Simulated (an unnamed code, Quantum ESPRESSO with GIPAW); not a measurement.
## MgF2 (Sellaite): NMR parameters from first principles

The task is to compute NMR shifts of MgF2 (Sellaite) site by site and to simulate its spectra.

What was measured: 19F isotropic shift -197.3 ppm, 25Mg quadrupolar coupling 3.51 MHz and 25Mg asymmetry η_Q 0.32, in “NMR parameters in alkali, alkaline earth and rare earth fluorides from first principle calculations” (2011; arXiv:1105.1645). Shifts are on the scales named with the reference lines below. Signs of C_Q are not measured. The 25Mg shift is -4 ppm against aqueous Mg2+, in “NMR parameters in alkali, alkaline earth and rare earth fluorides from first principle calculations” (2011; arXiv:1105.1645).

Main program and level: Quantum ESPRESSO with GIPAW 8.0dev (patched build); DFT, PBE, plane-wave PAW (pslibrary 1.0.0 recipes), scalar-relativistic, GIPAW; a patched development version of the program.

## Step 1: Set-up

Symmetry: P4_2/mnm, No. 136, tetragonal system. Conventional cell: a = 4.625 Å, b = 4.625 Å, c = 3.052 Å, α = 90.00°, β = 90.00°, γ = 90.00°. Mg has 6 F at 1.98 to 2.00 Å nearest. Nearest to F lie 3 Mg at 1.98 to 2.00 Å. Farther neighbours and most contacts between anions are not listed.

The cell is an entry of the Crystallography Open Database.

## Step 2: Ground state

GIPAW is a response on top of the ground state, so the wavefunctions come first. Their errors pass straight into the induced current, hence the tight threshold. No empty states are asked for: the response is solved without them. The mesh has a spacing of 0.35 Å⁻¹ at most. The PAW files were made with ld1.x from the pslibrary 1.0.0 recipes, with GIPAW reconstruction switched on (the recipe of F slightly mended, as the packaged one fails to give a sound file).

run_scf.py

```python
from ase import Atoms
from ase.calculators.espresso import Espresso, EspressoProfile

atoms = Atoms(
    ['Mg', 'Mg', 'F', 'F', 'F', 'F'],
    cell=[
        [4.62500000, 0.00000000, 0.00000000],
        [0.00000000, 4.62500000, 0.00000000],
        [0.00000000, 0.00000000, 3.05200000],
    ],
    scaled_positions=[
        [0.50000000, 0.50000000, 0.50000000],
        [0.00000000, 0.00000000, 0.00000000],
        [0.80300000, 0.19700000, 0.50000000],
        [0.69700000, 0.69700000, 0.00000000],
        [0.19700000, 0.80300000, 0.50000000],
        [0.30300000, 0.30300000, 0.00000000],
    ],
    pbc=True,
)
atoms.calc = Espresso(
    profile=EspressoProfile(command='mpirun -np 4 pw.x -nk 4', pseudo_dir='./'),
    pseudopotentials={
        'Mg': 'Mg.pbe-spnl-kjpaw_psl.1.0.0-gipaw.UPF',
        'F': 'F.pbe-n-kjpaw_psl.1.0.0-gipaw.UPF',
    },
    input_data={
        'control': {'calculation': 'scf', 'prefix': 'x', 'outdir': './tmp/'},
        'system': {'ecutwfc': 65, 'ecutrho': 390, 'nbnd': 24},
        'electrons': {'conv_thr': 1.0e-10, 'mixing_beta': 0.7, 'electron_maxstep': 100},
    },
    kpts=(4, 4, 6),
    koffset=(1, 1, 1),
)
print('energy', atoms.get_potential_energy(), 'eV')
```

ASE writes espresso.pwi from it and starts pw.x, whose log goes to espresso.pwo.

espresso.pwi

```
&CONTROL
   calculation      = 'scf'
   outdir           = './tmp/'
   prefix           = 'x'
   pseudo_dir       = './'
/
&SYSTEM
   nbnd             = 24
   ecutwfc          = 65
   ecutrho          = 390
   ntyp             = 2
   nat              = 6
   ibrav            = 0
/
&ELECTRONS
   electron_maxstep = 100
   conv_thr         = 1e-10
   mixing_beta      = 0.7
/
&IONS
/
&CELL
/
&FCP
/
&RISM
/
ATOMIC_SPECIES
Mg 24.305 Mg.pbe-spnl-kjpaw_psl.1.0.0-gipaw.UPF
F 18.998403163 F.pbe-n-kjpaw_psl.1.0.0-gipaw.UPF

K_POINTS automatic
4 4 6  1 1 1

CELL_PARAMETERS angstrom
4.62500000000000 0.00000000000000 0.00000000000000
0.00000000000000 4.62500000000000 0.00000000000000
0.00000000000000 0.00000000000000 3.05200000000000

ATOMIC_POSITIONS angstrom
Mg 2.3125000000 2.3125000000 1.5260000000  
Mg 0.0000000000 0.0000000000 0.0000000000  
F 3.7138750000 0.9111250000 1.5260000000  
F 3.2236250000 3.2236250000 0.0000000000  
F 0.9111250000 3.7138750000 1.5260000000  
F 1.4013750000 1.4013750000 0.0000000000
```

Command:

```console
$ python run_scf.py
```

The program printed:

```text
Warning: card &CELL ignored
Warning: card &FCP ignored
Warning: card &RISM ignored

     using ibrav=0 with symmetry is DISCOURAGED, use correct ibrav instead

     bravais-lattice index     =            0
     lattice parameter (alat)  =       8.7400  a.u.
     unit-cell volume          =     440.5595 (a.u.)^3
     number of atoms/cell      =            6
     number of atomic types    =            2
     number of electrons       =        48.00
     number of Kohn-Sham states=           24
     kinetic-energy cutoff     =      65.0000  Ry
     charge density cutoff     =     390.0000  Ry
     scf convergence threshold =      1.0E-10
     mixing beta               =       0.7000
     number of iterations used =            8  plain     mixing
     Exchange-correlation= SLA-PW-PBX-PBC
                           (   1   4   3   4   0   0   0)
[...]
Mg               10.00    24.30500     Mg( 1.00)
     F                 7.00    18.99840     F ( 1.00)

     16 Sym. Ops., with inversion, found ( 8 have fractional translation)
[...]
number of k points=     9
[...]
Dense  grid:    57213 G-vectors     FFT dimensions: (  60,  60,  40)

     Smooth grid:    31241 G-vectors     FFT dimensions: (  48,  48,  30)

     Check: negative core charge=   -0.000017

     Initial potential from superposition of free atoms

     starting charge      47.9982, renormalised to      48.0000
     Starting wfcs are   26 randomized atomic wfcs

     Self-consistent Calculation

     iteration #  1     ecut=    65.00 Ry     beta= 0.70
     Davidson diagonalization with overlap
     ethr =  1.00E-02,  avg # of iterations =  2.0

     total energy              =    -520.84382831 Ry
     estimated scf accuracy    <       0.70883923 Ry

     iteration #  2     ecut=    65.00 Ry     beta= 0.70
     Davidson diagonalization with overlap
     ethr =  1.48E-03,  avg # of iterations =  4.0

     total energy              =    -521.07414818 Ry
     estimated scf accuracy    <       0.55816681 Ry

     iteration #  3     ecut=    65.00 Ry     beta= 0.70
     Davidson diagonalization with overlap
     ethr =  1.16E-03,  avg # of iterations =  2.0

     total energy              =    -521.17673665 Ry
     estimated scf accuracy    <       0.00325449 Ry

[...]
total energy              =    -521.17965741 Ry
[...]
iteration #  9     ecut=    65.00 Ry     beta= 0.70
     Davidson diagonalization with overlap
     ethr =  4.10E-10,  avg # of iterations =  2.0

     total energy              =    -521.17965745 Ry
     estimated scf accuracy    <          2.2E-10 Ry

     iteration # 10     ecut=    65.00 Ry     beta= 0.70
     Davidson diagonalization with overlap
     ethr =  4.63E-13,  avg # of iterations =  6.3

     End of self-consistent calculation
     [one-electron energies left out]

!    total energy              =    -521.17965745 Ry
     total all-electron energy =     -1601.371082 Ry
     estimated scf accuracy    <          9.1E-11 Ry

     The total energy is the sum of the following terms:
     one-electron contribution =    -281.24162486 Ry
     hartree contribution      =     158.67345149 Ry
     xc contribution           =     -74.14537896 Ry
     ewald contribution        =    -249.86340589 Ry
     one-center paw contrib.   =     -74.60269923 Ry

     convergence has been achieved in  10 iterations
[...]
JOB DONE.
```

It converged in 10 cycles to an estimated accuracy of 9e-11 Ry, on 9 irreducible k-points.

## Step 3: Shieldings

The job finds the current that a weak uniform field induces (applied as a long wave, q_gipaw) and the field that this current makes at each nucleus. On atoms with p or d valence electrons much of the paramagnetic part arises close to the nucleus, where the PAW partial waves rebuild the true states. pawproj makes the reconstruction use the PAW data sets' own projectors.

nmr.in

```
&inputgipaw
  job = 'nmr'
  prefix = 'x'
  tmp_dir = './tmp/'
  restart_mode = 'from_scratch'
  verbosity = 'low'
  q_gipaw = 0.01
  spline_ps = .true.
  conv_threshold = 1.0d-11
  use_nmr_macroscopic_shape = .false.
  pawproj(1) = .true.
  pawproj(2) = .true.
/
```

Command:

```console
$ mpirun -np 4 gipaw.x -in nmr.in > nmr.out
```

The program printed:

```text
[banner, memory and clock lines left out]
[a note of our patched build left out]

     Parallelizing q-star over 1 images

     IMPORTANT: XC functional enforced from input :
     Exchange-correlation= PBE
                           (   1   4   3   4   0   0   0)
     Any further DFT definition will be discarded
     Please, verify this is what you really want

     Check: negative core charge=   -0.000017
[...]
alpha_pv=    141.4550 eV

     spline_ps is .false., expect some extrapolation errors

     q-space interpolation up to    78.00 Rydberg

     GIPAW job: nmr
     NMR macroscopic correction: no
[...]
Computing the magnetic susceptibility     isolve=0    ethr=  0.1000E-10
     Starting from scratch
     k-point #    1 of     9      pool #  1
[...]
End of magnetic susceptibility calculation

     f-sum rule (1st term):
           -35.2182          0.0000          0.0000
             0.0000        -35.2182          0.0000
             0.0000          0.0000        -35.2302

     f-sum rule (2nd term):
            -1.7024          0.0000          0.0000
             0.0000         -1.7024          0.0000
             0.0000          0.0000         -1.6903

     f-sum rule (should be   -36.9169):
           -36.9206          0.0000          0.0000
             0.0000        -36.9206          0.0000
             0.0000          0.0000        -36.9205

[... susceptibilities left out ...]
     Contributions to the NMR chemical shifts: -------------------------------

     Macroscopic shape contribution in ppm:                    0.00
             0.0000          0.0000          0.0000
             0.0000          0.0000          0.0000
             0.0000          0.0000          0.0000

     Core contribution in ppm:

     Atom  1  Mg  pos: (  0.500000  0.500000  0.329946)  core sigma:         412.82
     Atom  2  Mg  pos: (  0.000000  0.000000  0.000000)  core sigma:         412.82
     Atom  3  F   pos: (  0.803000  0.197000  0.329946)  core sigma:         306.42
     Atom  4  F   pos: (  0.697000  0.697000  0.000000)  core sigma:         306.42
     Atom  5  F   pos: (  0.197000  0.803000  0.329946)  core sigma:         306.42
     Atom  6  F   pos: (  0.303000  0.303000  0.000000)  core sigma:         306.42

     Bare contribution in ppm:

     Atom  1  Mg  pos: (  0.500000  0.500000  0.329946)  bare sigma:          94.44
[...]
Atom  2  Mg  pos: (  0.000000  0.000000  0.000000)  bare sigma:          94.44
[...]
Atom  3  F   pos: (  0.803000  0.197000  0.329946)  bare sigma:         101.35
[...]
Atom  4  F   pos: (  0.697000  0.697000  0.000000)  bare sigma:         101.35
[...]
Atom  5  F   pos: (  0.197000  0.803000  0.329946)  bare sigma:         101.35
[...]
Atom  6  F   pos: (  0.303000  0.303000  0.000000)  bare sigma:         101.35
[...]
Diamagnetic contribution in ppm:

     Atom  1  Mg  pos: (  0.500000  0.500000  0.329946)  dia sigma:         169.93
[...]
Atom  2  Mg  pos: (  0.000000  0.000000  0.000000)  dia sigma:         169.93
[...]
Atom  3  F   pos: (  0.803000  0.197000  0.329946)  dia sigma:          43.53
[...]
Atom  4  F   pos: (  0.697000  0.697000  0.000000)  dia sigma:          43.53
[...]
Atom  5  F   pos: (  0.197000  0.803000  0.329946)  dia sigma:          43.53
[...]
Atom  6  F   pos: (  0.303000  0.303000  0.000000)  dia sigma:          43.53
[...]
Paramagnetic contribution in ppm:

     Atom  1  Mg  pos: (  0.500000  0.500000  0.329946)  para sigma:         248.29
[...]
Atom  2  Mg  pos: (  0.000000  0.000000  0.000000)  para sigma:         248.29
[...]
Atom  3  F   pos: (  0.803000  0.197000  0.329946)  para sigma:         203.01
[...]
Atom  4  F   pos: (  0.697000  0.697000  0.000000)  para sigma:         203.01
[...]
Atom  5  F   pos: (  0.197000  0.803000  0.329946)  para sigma:         203.01
[...]
Atom  6  F   pos: (  0.303000  0.303000  0.000000)  para sigma:         203.01
[...]
Paramagnetic US occ-occ contribution in ppm:

     Atom  1  Mg  pos: (  0.500000  0.500000  0.329946)  para_oo sigma:          -1.89
[...]
Atom  2  Mg  pos: (  0.000000  0.000000  0.000000)  para_oo sigma:          -1.89
[...]
Atom  3  F   pos: (  0.803000  0.197000  0.329946)  para_oo sigma:          -2.56
[...]
Atom  4  F   pos: (  0.697000  0.697000  0.000000)  para_oo sigma:          -2.56
[...]
Atom  5  F   pos: (  0.197000  0.803000  0.329946)  para_oo sigma:          -2.56
[...]
Atom  6  F   pos: (  0.303000  0.303000  0.000000)  para_oo sigma:          -2.56
[...]
Paramagnetic US L_R Q_R contribution in ppm:

     Atom  1  Mg  pos: (  0.500000  0.500000  0.329946)  para_lq sigma:        -361.37
[...]
Atom  2  Mg  pos: (  0.000000  0.000000  0.000000)  para_lq sigma:        -361.37
[...]
Atom  3  F   pos: (  0.803000  0.197000  0.329946)  para_lq sigma:        -296.81
[...]
Atom  4  F   pos: (  0.697000  0.697000  0.000000)  para_lq sigma:        -296.81
[...]
Atom  5  F   pos: (  0.197000  0.803000  0.329946)  para_lq sigma:        -296.81
[...]
Atom  6  F   pos: (  0.303000  0.303000  0.000000)  para_lq sigma:        -296.81
[...]
Total NMR chemical shifts in ppm: ---------------------------------------
     (adopting the Simpson convention for anisotropy and asymmetry)-----------

     Atom  1  Mg  pos: (  0.500000  0.500000  0.329946)  Total sigma:         562.21
           559.0036         -4.3573         -0.0000
            -4.3573        559.0036          0.0000
             0.0000          0.0000        568.6351

     Mg      1    anisotropy:    -11.35    eta:    0.6969
[...]
Atom  2  Mg  pos: (  0.000000  0.000000  0.000000)  Total sigma:         562.21
[... its tensor is left out ...]
     Atom  3  F   pos: (  0.803000  0.197000  0.329946)  Total sigma:         354.93
           355.6726        -18.6288         -0.0000
           -18.6288        355.6726         -0.0000
            -0.0000         -0.0000        353.4564

     F       3    anisotropy:     29.05    eta:    0.8474
[...]
Atom  4  F   pos: (  0.697000  0.697000  0.000000)  Total sigma:         354.93
[... its tensor is left out ...]
     Atom  5  F   pos: (  0.197000  0.803000  0.329946)  Total sigma:         354.93
[... its tensor is left out ...]
     Atom  6  F   pos: (  0.303000  0.303000  0.000000)  Total sigma:         354.93
[... its tensor is left out ...]
```

The f-sum rule is met to 0.0037 of 36.9 (0.01 %). Converged shieldings require that this miss be small, but a small miss does not prove them.

From the symmetric part of each tensor, with principal values σ11 ≤ σ22 ≤ σ33: σ_iso is their mean, the span is σ33 − σ11 and the skew 3(σ_iso − σ22)/span. (gipaw.x prints an anisotropy in another convention.)

| site | atom no. | atoms in cell | σ_iso (ppm) | span (ppm) | skew |
| --- | --- | --- | --- | --- | --- |
| Mg | 1 | 2 | 562.2 | 14.0 | -0.25 |
| F | 3 | 4 | 354.9 | 37.3 | 0.12 |

The macroscopic shape term is switched off. For a spherical sample the valence susceptibility of this run would add about 9 ppm to every site, a rough estimate, since the susceptibility converges slowly and lacks part of the PAW terms. Differences within the crystal don't depend on it, but shieldings of different compounds can't be compared to better than a few ppm without it.

In this run the largest span is that of F (site symmetry m2m), with principal values 337.0, 353.5 and 374.3 ppm.

How the isotropic values are made up (ppm). The core part is that of the free atom's core; bare is the current of the smooth valence states; the last two are what the PAW spheres add to the diamagnetic and the paramagnetic current:

| site | core | bare | reconstruction, dia | reconstruction, para |
| --- | --- | --- | --- | --- |
| Mg | 412.8 | 94.4 | 169.9 | -115.0 |
| F | 306.4 | 101.3 | 43.5 | -96.4 |

## Step 4: Quadrupolar couplings

25Mg has a quadrupole moment, which couples to the field gradient and broadens the lines. The gradient is a property of the ground-state density and needs no response; it is taken from a second code that counts the whole PAW charge. C_Q = eQV_zz/h, with Q = 0.1994 barn for 25Mg.

This step: DFT, PBE, plane-wave PAW, default files (PAW set soft_2), scalar-relativistic, field gradients (unnamed code), on the same atoms.

The gradients were asked for in a first single point on this cell, whose log ends:

```text
[... set-up, SCF cycles and energies left out ...]
--- PAW observables at the nuclei: V_zz in 10²¹ V/m², potentials from the cell's mean, atoms counted from 1 ---
  atom   1  Mg V_zz =    +0.731728   η = 0.2402   by run symmetry: allowed   C_q = +3.5280 MHz
  atom   2  Mg V_zz =    +0.731728   η = 0.2402   by run symmetry: allowed   C_q = +3.5280 MHz
  atom   3  F  V_zz =    -4.904785   η = 0.3415   by run symmetry: allowed
  atom   4  F  V_zz =    -4.904785   η = 0.3415   by run symmetry: allowed
  atom   5  F  V_zz =    -4.904785   η = 0.3415   by run symmetry: allowed
  atom   6  F  V_zz =    -4.904785   η = 0.3415   by run symmetry: allowed
[the lines on potentials at the nuclei are left out]
```

Elapsed: 0.82 s, on 4 threads of Arm Neoverse V1, shared host; peak memory 0.35 GiB; 2.6 s of CPU time.

gipaw.x (job efg) gives them too; on PAW files it lacks the augmentation charge of neighbouring atoms. V_zz in 10²¹ V/m²:

| site | unnamed code | gipaw.x | η_Q, first | η_Q, second |
| --- | --- | --- | --- | --- |
| Mg | 0.732 | 0.411 | 0.24 | 0.96 |
| F | -4.905 | -6.605 | 0.34 | 0.44 |

Among gradients over 0.05 the ratio is farthest from one on Mg, by 44 %; the first column is used below.

Among nuclei of half-integer spin the second-order effect is largest for 25Mg on Mg (spin 5/2, C_Q 3.53 MHz): at 9.4 T it moves the centre of gravity of the MAS line by -127 ppm from δ_iso, and by a quarter of that at twice the field, by δ_Q = −(3/40)(C_Q/ν0)²(1 + η²/3)[I(I+1) − 3/4]/[I²(2I−1)²] × 10⁶ ppm with ν0 = 24.5 MHz.

## Step 5: Sites, surroundings and shifts

Spectra are read against a reference compound, and shifts rise as shieldings fall. A slope other than one corrects for the functional's tendency to overstate or understate differences of shielding.

Reference lines, from the same functional and files: 19F: δ = (115.7 − σ) / 1.171, zero at CFCl3, fitted to 6 measured values, from BaF2, CdF2, KF, LiF, NaF and ZnF2, with a scatter of 6.5 ppm r.m.s. (this compound left out) (CaF2 fall off this line, as semilocal functionals put their cations' empty d or f shells too low, and are left out), on σ without the shape term. Kinds of site that fitted badly were split off after the misses were seen, so the scatter is that of the points kept.

Covalently bonded atoms count as neighbours within 1.18 times the sum of their radii. Otherwise a cation's neighbours lie within 1.2 times its shortest bond (1.3 for large cations, each anion's radius taken off where they differ), and an anion's are the cations that count it.

| site | atom no. | atoms in cell | surroundings | bonds (Å) | δ_iso (ppm) | C_Q (MHz) | η_Q |
| --- | --- | --- | --- | --- | --- | --- | --- |
| Mg | 1 | 2 | MgF6 | 1.98 to 2.00 | - | 3.53 | 0.24 |
| F | 3 | 4 | bound to Mg3 | 1.98 to 2.00 | -204.3 | - | - |

Simulated spectrum, 19F MAS at 100 kHz, 16.4 T (657.3 MHz), lines broadened by 2 ppm; rigid lattice, with dipolar and J couplings left out: a single narrow line at -204.3 ppm.

Simulated spectrum: 25Mg fast MAS, 23.5 T (61.3 MHz), central transition to second order, lines broadened by 3 ppm; the axis counts ppm from the isotropic position of Mg, as −Δσ; rigid lattice, with dipolar and J couplings and satellite transitions left out.

offset (ppm), intensity and a bar:
```
      9.7       0.00 
      7.5       0.00 
      5.2       0.00 
      2.9       0.01 
      0.8       0.01 
     -1.5       0.04 #
     -3.8       0.26 ########
     -5.9       0.59 ##################
     -8.2       0.77 #######################
    -10.5       0.99 ##############################
    -10.8       1.00 ##############################
    -12.6       0.88 ###########################
    -14.9       0.72 #####################
    -17.2       0.65 ###################
    -19.5       0.62 ###################
    -21.6       0.62 ###################
    -23.9       0.64 ###################
    -26.2       0.73 ######################
    -28.3       0.88 ###########################
    -28.6       0.89 ###########################
    -30.6       0.72 #####################
    -32.9       0.50 ###############
    -35.0       0.29 #########
    -37.3       0.13 ####
    -39.5       0.11 ###
    -41.8       0.10 ###
    -43.9       0.09 ###
    -46.2       0.08 ###
    -48.5       0.07 ##
    -50.6       0.03 #
    -52.9       0.00 
    -55.2       0.00 
    -57.3       0.00 
    -59.6       0.00 
    -61.9       0.00 
    -64.0       0.00
```

Most prominent maxima (ppm: height): -10.8: 1.00, -28.6: 0.89.

(Part 1 of 2 ends here.)

[Banner, clock, file and message-heading lines were taken out of the pw.x and gipaw.x logs.]

[Logs are printed without paths, hosts, clocks, repeated set-up lines and the standing remarks that a program may print on its own settings, such as how far it seeks lower states.]

[Hosts, paths, dates, database ids (printed as entryN), source tags and the programs' standing remarks are cut or masked in the printed files.]

[Where no reference line passes its bar on scatter, no shift is given, so a measured shift of this compound may stand uncompared.]
